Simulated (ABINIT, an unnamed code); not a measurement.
# Do two plane-wave codes agree on CaC2 (Pnnm)?, part 2 of 2

At matched settings, how closely do two programs agree for CaC2 (Pnnm)?

ABINIT 10.8.3 and the unnamed code; PBEsol and many-body steps on it, plane waves. Known limits of the many-body steps: not at the basis limit; coarse k mesh.

So far. Step 3 (Screening, 4×2×4 mesh, 111 bands, screening to 141.5 eV): Local fields lower ε∞ by 15 %. On a Γ-centred mesh this coarse the value itself is usually too large, while a short band sum pulls it down. Step 4 (ABINIT, norm-conserving, Godby-Needs plasmon pole): The gap on the mesh goes from 2.78 eV to 4.84 eV, a correction of +2.06 eV.

**6. ABINIT, norm-conserving, contour deformation**

This step: G0W0 on PBEsol, plane waves, norm-conserving pseudopotentials.

File run.abi:

```
acell 3*1.0 Angstrom
rprim 
  4.407233000000 0.000000000000 0.000000000000
  0.000000000000 5.904349000000 0.000000000000
  0.000000000000 0.000000000000 3.897343000000
ntypat 2
znucl 20 6
natom 6
typat 1 1 2 2 2 2
xred 
  -0.000000000000 -0.000000000000 0.000000000000
  0.500000000000 0.500000000000 0.500000000000
  0.886657000000 0.564468000000 0.000000000000
  0.613343000000 0.064468000000 0.500000000000
  0.386657000000 0.935532000000 0.500000000000
  0.113343000000 0.435532000000 0.000000000000
pp_dirpath "pseudos"
pseudos "Ca.upf, C.upf"
ecut 37
ngkpt 4 2 4
nshiftk 1
shiftk 0 0 0
kptopt 1
chksymbreak 0
istwfk *1
occopt 1
irdwfk 1
optdriver 4
nband 111
gwcalctyp 2
ecutsigx 37
symsigma 1
nkptgw 2
kptgw 
  0.5000000000 0.0000000000 0.0000000000
  0.0000000000 0.0000000000 0.0000000000
bdgw 
  17 20
  17 20
ecuteps 5.2
irdscr 1
gwmem 01
indata_prefix "in"
outdata_prefix "out"
tmpdata_prefix "tmp"
```

Launch:

```sh
> OMP_NUM_THREADS=1 mpirun -n 8 abinit run.abi > log
```

Numbers of over 12 decimals in the logs are rounded to 6 here.

The log of the run:

```text
.Version 10.8.3 of ABINIT. v10.8.2 released Aug 2026.

 Symmetries : space group Pn n m (# 58); Bravais oP (primitive ortho.)
[... echo of the input left out ...]
== DATASET  1 ==================================================================
-   mpi_nproc: 8, omp_nthreads: 1 (-1 if OMP is not activated)

--- !DatasetInfo
iteration_state: {dtset: 1, }
dimensions: {natom: 6, nkpt: 18, mband: 111, nsppol: 1, nspinor: 1, nspden: 1, mpw: 7400, }
cutoff_energies: {ecut:  37.0, pawecutdg:  -1.0, }
electrons: {nelect:   3.60000000E+01, charge:   0.00000000E+00, occopt:   1.00000000E+00, tsmear:   1.00000000E-02, }

 SIGMA: Calculation of the GW corrections

 Based on a program developped by R.W. Godby, V. Olevano, G. Onida, and L. Reining.
 Incorporated in ABINIT by V. Olevano, G.-M. Rignanese, and M. Torrent.
.Using double precision arithmetic ; gwpc =  8

[... cell and pseudopotentials left out ...]
--------------------------------------------------------------------------------

 ==== K-mesh for the wavefunctions ====
 Number of points in the irreducible wedge :    18
[... list of points left out ...]
 Together with  8 symmetry operations and time-reversal symmetry
 yields    32 points in the full Brillouin Zone.

 ==== Q-mesh for screening function ====
 Number of points in the irreducible wedge :    18
[... list of points left out ...]
 Together with  8 symmetry operations and time-reversal symmetry
 yields    32 points in the full Brillouin Zone.

 vcoul_init : cutoff-mode = AUXILIARY_FUNCTION
 q-points for optical limit:   1
     1)      0.000010    0.000020    0.000030
 setmesh: FFT mesh size selected  =    54x   72x   48
          total number of points  =       186624

 Number of electrons calculated from density =   36.0000; Expected =   36.0000
[...]
number of omega for Sigma on real axis              0
 max omega for Sigma on real axis  [eV]           0.00
 zcut for avoiding poles [eV]                     0.10

 EPSILON^-1 parameters (SCR file):
 dimension of the eps^-1 matrix on file            397
 dimension of the eps^-1 matrix used               397
 number of plane-waves for wavefunctions          7325
 number of bands                                   111
 number of q-points in IBZ                          18
 number of frequencies                              24
 number of real frequencies                         16
 number of imag frequencies                          8

 matrix elements of self-energy operator (all in [eV])

 Perturbative Calculation

--- !SelfEnergy_ee
iteration_state: {dtset: 1, }
kpoint     : [   0.500,    0.000,    0.000, ]
spin       : 1
KS_gap     :    5.062
QP_gap     :    7.446
Delta_QP_KS:    2.383
data: !SigmaeeData |
     Band     E0 <VxcDFT>   SigX SigC(E0)      Z dSigC/dE  Sig(E)    E-E0       E
       17   2.203 -14.421 -18.132   2.926   0.752  -0.330 -15.011  -0.590   1.613
       17   0.000   0.000   0.000   0.000   0.000   0.000   0.000   0.000   0.000
       18   2.203 -14.421 -18.132   2.926   0.752  -0.330 -15.011  -0.590   1.613
[...]
--- !SelfEnergy_ee
iteration_state: {dtset: 1, }
kpoint     : [   0.000,    0.000,    0.000, ]
spin       : 1
KS_gap     :    3.126
QP_gap     :    5.243
Delta_QP_KS:    2.117
data: !SigmaeeData |
     Band     E0 <VxcDFT>   SigX SigC(E0)      Z dSigC/dE  Sig(E)    E-E0       E
[...]
20   5.606 -12.814  -7.405  -3.088   0.791  -0.264 -10.979   1.835   7.441
       20   0.000   0.000   0.000   0.000   0.000   0.000   0.000   0.000   0.000

== END DATASET(S) ==============================================================
================================================================================

 -outvars: echo values of variables after computation  --------
           etotal      0.0000000000E+00
            nband         111
             nkpt          18
          spgroup          58
 [... the other variables as echoed above ...]

 Calculation completed.
```

Numbers from this step:

```
G0W0 gap on the points computed              : 4.798 eV
starting gap on the mesh                     : 2.775 eV
k of the valence top                         : 0.5, 0, 0
k of the conduction bottom                   : 0, 0, 0
Z at the valence top                         : 0.752
Z at the conduction bottom                   : 0.8
least direct G0W0 gap on the computed points : 5.243 eV
```

Against G0W0 in ABINIT (4×2×4 mesh, 111 bands, screening to 141.5 eV, Godby-Needs plasmon pole), the gap moves by −0.038 eV.

**7. The unnamed code, norm-conserving, Godby-Needs plasmon pole**

This step: unnamed code; G0W0 on PBEsol, plane waves, norm-conserving pseudopotentials.

G0W0 replaces the xc potential by the self-energy, built once from these orbitals. Only a window of levels is corrected, while the sums run over the empty bands that the input names.

File input.yaml:

```yaml
crystal:
  lattice:
    - [4.407233, 0.0, 0.0]
    - [0.0, 5.904349, 0.0]
    - [0.0, 0.0, 3.897343]
  atoms:
    - { symbol: Ca, position: [0.0, 0.0, 0.0] }
    - { symbol: Ca, position: [0.5, 0.5, 0.5] }
    - { symbol: C, position: [0.886657, 0.564468, 0.0] }
    - { symbol: C, position: [0.613343, 0.064468, 0.5] }
    - { symbol: C, position: [0.386657, 0.935532, 0.5] }
    - { symbol: C, position: [0.113343, 0.435532, 0.0] }
kpoints:
  mp_grid: { grid: [4, 2, 4] }
hamiltonian:
  xc: pbesol
  pseudopotentials: { kind: nc, accuracy: standard }
scf:
  occupations: { method: fixed }
gw:
  n_empty_bands: 93
  ecut_chi: 141.5
  qp_bands: [v2, c2]
  qp_kpoints: [[0.5, 0.0, 0.0], [0.0, 0.0, 0.0]]
  screening: { model: godby_needs }
  pair_densities: pseudo
  plasmon_pole_fit_frequency: 22.1236
basis:
  ecutwfc: 1006.82
```

Launch:

```sh
> dft run input.yaml --threads 8 --pin off --max-ram 18432MiB --backend cpu --events-out ev --progress --plain --runs-dir out
```

The log of the run:

```text
Warning: basis.ecutwfc = 1006.82 eV is below the records' recommended 1115.666836 eV, and the density's cutoff is lower with it unless basis.ecutrho_ratio is high enough to keep the records' density cutoff: compare with a run at a higher cutoff
Engine: dft, x86_64-unknown-linux-gnu
Pseudopotentials: kind: nc
Pseudopotential: Ca, nc, valence charge 10, recommended cutoff 925.187132 eV (normal), Ca.nc.paw (PseudoDojo's, or run here from an input of PseudoDojo's; its table is named by hamiltonian.pseudopotentials.accuracy)
Pseudopotential: C, nc, valence charge 4, recommended cutoff 1115.666836 eV (normal), C.nc.paw (PseudoDojo's, or run here from an input of PseudoDojo's; its table is named by hamiltonian.pseudopotentials.accuracy)
Functional definition: PBEsol
  exchange = pbesol_x
  correlation = pbesol_c
Crystal: 6 atoms, lattice volume = 101.416 Å³
Basis set: ecut = 1006.82 eV, 7325 PW (Γ)
Bands: 24, of which v1, the nominal top of the filled ones, is band 18 counted from 1 (17 counted from 0)
Symmetry: 8 space group operations
Space group: Pnnm (ITA 58), of the structure as read, at distance tolerance 4.7e-5 Å
k-points: 18 of 32
Non-local potential: Ca, projectors of the file, l = 0: 2, l = 1: 2, l = 2: 2
Non-local potential: C, projectors of the file, l = 0: 2, l = 1: 2
Initial density: superposition of atomic densities (chi_scale 0.1, normalization cell, long waves kept (reshape's long-wave potential 0.00 eV rms))
Initial wavefunctions: pseudopotential atomic-orbital guess
Functional: x = pbesol(κ = 0.804, μ = 0.123457), c = pbesol(β = 0.046)
SCF iter   1: F=—  HF=-2758.087620 eV  |F-HF|=—  |Δ(HF+E_count)|=         —  Δρ=8.28e-2  dr2=6.04e0  ethr=3.10e-3  ⟨swp⟩=7.9  Hψ=2353  notcnv=0  defer=63
preconditioner: auto → Resta (q_TF=auto, 2.296 Å⁻¹)  ε∞=2.8  [insulator: Δε(μ)=3.532 eV  Ē_g=15.359 eV  n_scr=20 (ndim 8)  ℏωp=20.9 eV  f_vac=0.000  ε∞_Penn≈2.8]
SCF iter   2: F=—  HF=-2756.140067 eV  |F-HF|=—  |Δ(HF+E_count)|=    1.95e0  Δρ=3.54e-2  dr2=9.13e-1  ethr=3.10e-3  ⟨swp⟩=5.1  Hψ=1183  notcnv=0  defer=64
SCF iter   3: F=—  HF=-2755.830048 eV  |F-HF|=—  |Δ(HF+E_count)|=   3.10e-1  Δρ=8.29e-3  dr2=5.92e-2  ethr=2.54e-3  ⟨swp⟩=3.4  Hψ=692  notcnv=0  defer=70
SCF iter   4: F=—  HF=-2755.829884 eV  |F-HF|=—  |Δ(HF+E_count)|=   1.64e-4  Δρ=1.64e-3  dr2=2.78e-3  ethr=1.64e-4  ⟨swp⟩=4.6  Hψ=855  notcnv=0  defer=73
SCF iter   5: F=—  HF=-2755.831655 eV  |F-HF|=—  |Δ(HF+E_count)|=   1.77e-3  Δρ=2.60e-4  dr2=7.71e-5  ethr=7.72e-6  ⟨swp⟩=3.2  Hψ=648  notcnv=0  defer=73
SCF iter   6: F=—  HF=-2755.831733 eV  |F-HF|=—  |Δ(HF+E_count)|=   7.80e-5  Δρ=7.07e-5  dr2=3.31e-6  ethr=2.14e-7  ⟨swp⟩=2.2  Hψ=770  notcnv=0  defer=73
SCF iter   7: F=—  HF=-2755.831734 eV  |F-HF|=—  |Δ(HF+E_count)|=   6.25e-7  Δρ=1.48e-5  dr2=1.48e-7  ethr=9.20e-9  ⟨swp⟩=2.4  Hψ=732  notcnv=0  defer=72
SCF iter   8: F=-2755.831734 eV  HF=-2755.831734 eV  |F-HF|=4.37e-10  |Δ(HF+E_count)|=   4.33e-8  Δρ=2.65e-6  dr2=3.55e-9  ethr=2.78e-10  ⟨swp⟩=20.0  Hψ=3915  notcnv=0
SCF 1 converged in 8 iterations: F = -2755.831734 eV  dr2 = 3.55e-9
NSCF: frozen V_eff on 18 k-points
G₀W₀ screening: q 1/18
[... further progress lines ...]
SCF converged after 8 iterations
Free energy (F): -2755.831734 eV
Harris-Foulkes:  -2755.831734 eV  (|F-HF|=4.37e-10)
Internal energy: -2755.831734 eV  (E = F + TS)
E sigma→0 (E₀):  -2755.831734 eV
Fermi energy:    3.887415 eV
--- Per-component energies (eV) ---
  E_band       = -322.724997
  E_kinetic    = 1149.605023
  E_local      = -2196.497935  (includes V_loc(G=0)·N_el)
  E_nonlocal   = 153.959242
  E_hartree    = 596.496605
  E_xc         = -620.364866
  E_vxc        = -622.783051  (∫ρ·V_xc dr)
  E_ewald      = -1839.029803
  E_smearing   = -0.000000  (= −TS)
  E_closure    = -0.000000  (closes the sum)
  Σ components = -2755.831734   (vs F -2755.831734, Δ=0.00e0)
--- Band table (eV; the first three rows and the last of 18) ---
  k-point 0: bands = [... 14 lower, 2.9945, 3.0316, 3.2890, 3.5380, 6.6603, 7.2886, 7.8974, 7.9982, ... 2 higher]
  k-point 1: bands = [... 14 lower, 2.5702, 3.0782, 3.2695, 3.4296, 7.2703, 7.6894, 7.9883, 8.6348, ... 2 higher]
  k-point 2: bands = [... 14 lower, 2.6210, 2.6210, 3.5087, 3.5087, 8.1556, 8.1556, 8.4092, 8.4092, ... 2 higher]
  k-point 17: bands = [... 14 lower, 2.2827, 2.2827, 3.7431, 3.7431, 7.7785, 7.7785, 8.9167, 8.9167, ... 2 higher]
--- G₀W₀: ω_p = 22.1236 eV, 32 q-points, 93 empty bands' worth ---
  eigenvalues of the whole cell's RPA ε∞ on this k-mesh (on a slab, of 1 + 4πα/V) = 3.2915, 3.7243, 3.9892; static W/v taken at q = 0 is 0.273704
  GN-PPA: 1662884/4833175 pairs with Re ω̃² < 0 across q-mesh
  bands read: the sum over 111 bands ends inside a degenerate multiplet in 14 slots, whose members it reads at an even weight; the widest, k=2: bands 111 to 112 (counted from 1) at 1/2 each
    ik  band        ε_KS         Σx   Σc(E_QP)       V_xc       Z   E_QP_lin       E_QP  E_QP is
     0    17      3.2890   -16.7874     2.2894   -13.7233  0.7797     2.5095     2.5144  root
     0    18      3.5380   -16.8097     2.1903   -13.8649  0.7789     2.7802     2.7836  root
     0    19      6.6603    -6.4344    -3.4116   -11.2095  0.8139     8.0344     8.0238  root
     0    20      7.2886    -7.4058    -3.6335   -12.8140  0.8075     9.0806     9.0633  root
    12    17      3.8874   -18.2743     3.1944   -14.4211  0.7738     3.2251     3.2286  root
    12    18      3.8874   -18.2743     3.1944   -14.4211  0.7738     3.2251     3.2286  root
    12    19      8.9477    -7.5713    -4.0445   -13.4073  0.7967    10.7611    10.7393  root
    12    20      8.9477    -7.5713    -4.0445   -13.4073  0.7967    10.7611    10.7393  root
```

Run time: 20 s. Hardware: 8 threads; peak memory 1.3 GiB; 2.1 min of CPU time.

This step gave:

```yaml
g0w0_gap_on_the_points_computed: 4.795 eV
starting_gap_on_the_mesh: 2.773 eV
z_at_the_valence_top: 0.7738
z_at_the_conduction_bottom: 0.8139
k_of_the_valence_top: -0.5, 0, 0
k_of_the_conduction_bottom: 0, 0, 0
gap_by_the_linearised_equation: 4.809 eV
```

Against G0W0 in ABINIT (4×2×4 mesh, 111 bands, screening to 141.5 eV, Godby-Needs plasmon pole), the gap moves by −0.041 eV.

**8. The unnamed code, PAW, contour deformation**

This step: G0W0 on PBEsol, plane waves, PAW.

Changes to input.yaml since step 7:

```diff
@@ -16,3 +16,2 @@
   xc: pbesol
-  pseudopotentials: { kind: nc, accuracy: standard }
 scf:
@@ -24,6 +23,2 @@
   qp_kpoints: [[0.5, 0.0, 0.0], [0.0, 0.0, 0.0]]
-  screening: { model: godby_needs }
-  pair_densities: pseudo
-  plasmon_pole_fit_frequency: 22.1236
-basis:
-  ecutwfc: 1006.82
+  screening: { model: contour_deformation }
```

The log of the run:

```text
[...]
Crystal: 6 atoms, lattice volume = 101.416 Å³
Basis set: ecut = 420 eV, 1961 PW (Γ)
Bands: 24, of which v1, the nominal top of the filled ones, is band 18 counted from 1 (17 counted from 0)
Symmetry: 8 space group operations
[...]
k-points: 18 of 32
[...]
SCF iter   1: F=—  HF=-4573.408115 eV  |F-HF|=—  |Δ(HF+E_count)|=         —  Δρ=6.80e-3  dr2=5.53e-2  ethr=1.77e-3  ⟨swp⟩=4.4  Hψ=1783  notcnv=0  defer=56
[...]
SCF iter   6: F=-4573.394835 eV  HF=-4573.394835 eV  |F-HF|=3.20e-8  |Δ(HF+E_count)|=   1.06e-6  Δρ=5.03e-6  dr2=2.08e-8  ethr=2.78e-10  ⟨swp⟩=10.7  Hψ=2342  notcnv=0
SCF 1 converged in 6 iterations: F = -4573.394835 eV  dr2 = 2.08e-8
[...]
NSCF: frozen V_eff on 18 k-points
G₀W₀ screening: q 1/18
[... further progress lines ...]
SCF converged after 6 iterations
Free energy (F): -4573.394835 eV
[...]
Internal energy: -4573.394835 eV  (E = F + TS)
E sigma→0 (E₀):  -4573.394835 eV
Fermi energy:    3.811083 eV
[...]
--- Band table (eV; the first three rows and the last of 18) ---
  k-point 0: bands = [... 14 lower, 2.9351, 2.9524, 3.2297, 3.4797, 6.5885, 7.2177, 7.8269, 7.9279, ... 2 higher]
  k-point 1: bands = [... 14 lower, 2.5094, 3.0184, 3.1907, 3.3614, 7.1988, 7.6187, 7.9179, 8.5653, ... 2 higher]
  k-point 2: bands = [... 14 lower, 2.5609, 2.5609, 3.4319, 3.4319, 8.0846, 8.0846, 8.3397, 8.3397, ... 2 higher]
  k-point 17: bands = [... 14 lower, 2.2223, 2.2223, 3.6650, 3.6650, 7.7088, 7.7088, 8.8468, 8.8468, ... 2 higher]
--- G₀W₀: contour deformation, 6 samples at zero and on the imaginary axis and 1 off it, 32 q-points, 93 empty bands' worth ---
[...]
0    17      3.2297   -17.3096     2.2645   -14.3486  0.7561     2.5258     2.5332  root
     0    18      3.4797   -17.2972     2.1660   -14.4561  0.7585     2.7981     2.8047  root
     0    19      6.5885    -6.8330    -3.4732   -11.7000  0.7978     8.0057     7.9822  root
     0    20      7.2177    -7.8283    -3.7520   -13.3739  0.7888     9.0573     9.0113  root
    12    17      3.8111   -18.8761     3.1738   -15.1109  0.7517     3.2141     3.2197  root
    12    18      3.8111   -18.8761     3.1738   -15.1109  0.7517     3.2141     3.2197  root
    12    19      8.8763    -8.1871    -4.2234   -14.1648  0.7683    10.6961    10.6306  root
    12    20      8.8763    -8.1871    -4.2234   -14.1648  0.7683    10.6961    10.6306  root
```

Run time: 15 s. Hardware: 8 threads; peak memory 0.66 GiB.

This step gave:

* G0W0 gap on the points computed: 4.763 eV
* starting gap on the mesh: 2.777 eV
* Z at the valence top: 0.7517
* Z at the conduction bottom: 0.7978
* k of the valence top: -0.5, 0, 0
* k of the conduction bottom: 0, 0, 0
* gap by the linearised equation: 4.792 eV

Against G0W0 in ABINIT (4×2×4 mesh, 111 bands, screening to 141.5 eV, contour deformation), the gap moves by −0.035 eV.

**9. The unnamed code, norm-conserving, contour deformation**

This step: G0W0 on PBEsol, plane waves, norm-conserving pseudopotentials.

Changes to input.yaml since step 8:

```diff
@@ -16,2 +16,3 @@
   xc: pbesol
+  pseudopotentials: { kind: nc, accuracy: standard }
 scf:
@@ -24 +25,4 @@
   screening: { model: contour_deformation }
+  pair_densities: pseudo
+basis:
+  ecutwfc: 1006.82
```

The log of the run:

```text
[...]
Crystal: 6 atoms, lattice volume = 101.416 Å³
Basis set: ecut = 1006.82 eV, 7325 PW (Γ)
Bands: 24, of which v1, the nominal top of the filled ones, is band 18 counted from 1 (17 counted from 0)
Symmetry: 8 space group operations
[...]
k-points: 18 of 32
[...]
0    19      6.6603    -6.4344    -3.4296   -11.2095  0.7977     8.0274     8.0057  root
     0    20      7.2886    -7.4058    -3.6806   -12.8140  0.7886     9.0581     9.0161  root
    12    17      3.8874   -18.2743     3.2146   -14.4211  0.7514     3.2424     3.2489  root
    12    18      3.8874   -18.2743     3.2146   -14.4211  0.7514     3.2424     3.2489  root
    12    19      8.9477    -7.5713    -4.1532   -13.4073  0.7679    10.6900    10.6306  root
    12    20      8.9477    -7.5713    -4.1532   -13.4073  0.7679    10.6900    10.6306  root
[key lines of the parts left out:]
SCF converged after 8 iterations
Free energy (F): -2755.831734 eV
Fermi energy:    3.887415 eV
```

It took 31 s on 8 threads; peak memory 1.2 GiB.

This step gave:

| Item | Value |
| --- | --- |
| G0W0 gap on the points computed | 4.757 eV |
| starting gap on the mesh | 2.773 eV |
| k of the valence top | -0.5, 0, 0 |
| k of the conduction bottom | 0, 0, 0 |
| gap by the linearised equation | 4.785 eV |

Against G0W0 in ABINIT (4×2×4 mesh, 111 bands, screening to 141.5 eV, contour deformation), the gap moves by −0.041 eV.

**10. Side by side**

Times are wall times on the hardware named with each run, good to a factor of about two. A run's time includes the screening step that it read.

```tsv
run	mesh	bands	screening cutoff (eV)	DFT gap (eV)	gap on the mesh (eV)	direct (eV)	ε∞ used	time
ABINIT, norm-conserving, Godby-Needs plasmon pole	4×2×4	111	141.5	2.775	4.836	5.275	3.40	-
ABINIT, norm-conserving, contour deformation	4×2×4	111	141.5	2.775	4.798	5.243	3.41	-
unnamed code, norm-conserving, Godby-Needs plasmon pole	4×2×4	111	141.5	2.773	4.795	-	3.67	20 s
unnamed code, PAW, contour deformation	4×2×4	111	141.5	2.777	4.763	-	3.67	15 s
unnamed code, norm-conserving, contour deformation	4×2×4	111	141.5	2.773	4.757	-	3.67	31 s
```

**11. Results**

| Property | Result |
| --- | --- |
| ABINIT, norm-conserving, Godby-Needs plasmon pole | 4.836 eV |
| ABINIT, norm-conserving, contour deformation | 4.798 eV |
| unnamed code, norm-conserving, Godby-Needs plasmon pole | 4.795 eV |
| unnamed code, PAW, contour deformation | 4.763 eV |
| unnamed code, norm-conserving, contour deformation | 4.757 eV |
| known limits | not at the basis limit; coarse k mesh |

**Reading.** The unnamed code, norm-conserving, Godby-Needs plasmon pole lies −0.041 eV from ABINIT, norm-conserving, Godby-Needs plasmon pole; the starts differ by −0.002 eV and the shifts by −0.039 eV. The unnamed code solves the quasiparticle equation for its root while ABINIT linearises it; linearised, the unnamed code gives 4.809 eV, −0.027 eV from ABINIT. The unnamed code, PAW, contour deformation lies −0.035 eV from ABINIT, norm-conserving, contour deformation; the starts differ by +0.002 eV and the shifts by −0.038 eV. The unnamed code solves the quasiparticle equation for its root while ABINIT linearises it; linearised, the unnamed code gives 4.792 eV, −0.006 eV from ABINIT. The unnamed code, norm-conserving, contour deformation lies −0.041 eV from ABINIT, norm-conserving, contour deformation; the starts differ by −0.002 eV and the shifts by −0.039 eV. The unnamed code solves the quasiparticle equation for its root while ABINIT linearises it; linearised, the unnamed code gives 4.785 eV, −0.013 eV from ABINIT. Rows with PAW differ in potentials and in the treatment of core-valence exchange; only pairs with norm-conserving files and the same frequency model test the programs themselves. The unnamed code builds its density on the GW mesh itself and its time holds the whole chain; ABINIT read a density from a denser mesh. Bands and cutoff are finite, so the gap is not at the basis limit. The miss can reach some tenths of an eV and take either sign; the mesh is an error of its own. In the G0W0 runs levels were corrected at 2 k points alone, so a gap called «on the mesh» is the least over those, and an edge elsewhere would be missed. The 4×2×4 mesh is coarse for this cell (its supercell is 12 Å along the shortest edge). The RPA ε∞ on it, from the PBEsol start, is 3.29, 3.72 and 3.99; such meshes misread the long-range screening, most where the gap is narrow.

[Paths, hosts, dates, memory and timing lines, banners, echoed tables and standing remarks are left out of the program output.]

[Logs are printed without paths, hosts, clocks, repeated set-up lines and the standing remarks that a program may print on its own settings, such as how far it seeks lower states.]

[Runs of the session that timed out or met a known fault of the program may be left out.]

[Hosts, paths, dates, database ids (printed as entryN), source tags and the programs' standing remarks are cut or masked in the printed files.]

[G0W0 gaps are taken among the corrected bands and points alone; a level outside them can change the order at an edge.]

[Where the unnamed code stands beside ABINIT at settings called matched, ABINIT's density can come from a denser mesh and the files from another edition; pairs whose starting gaps differed by over 0.03 eV were left out, so agreement reads better than it is.]
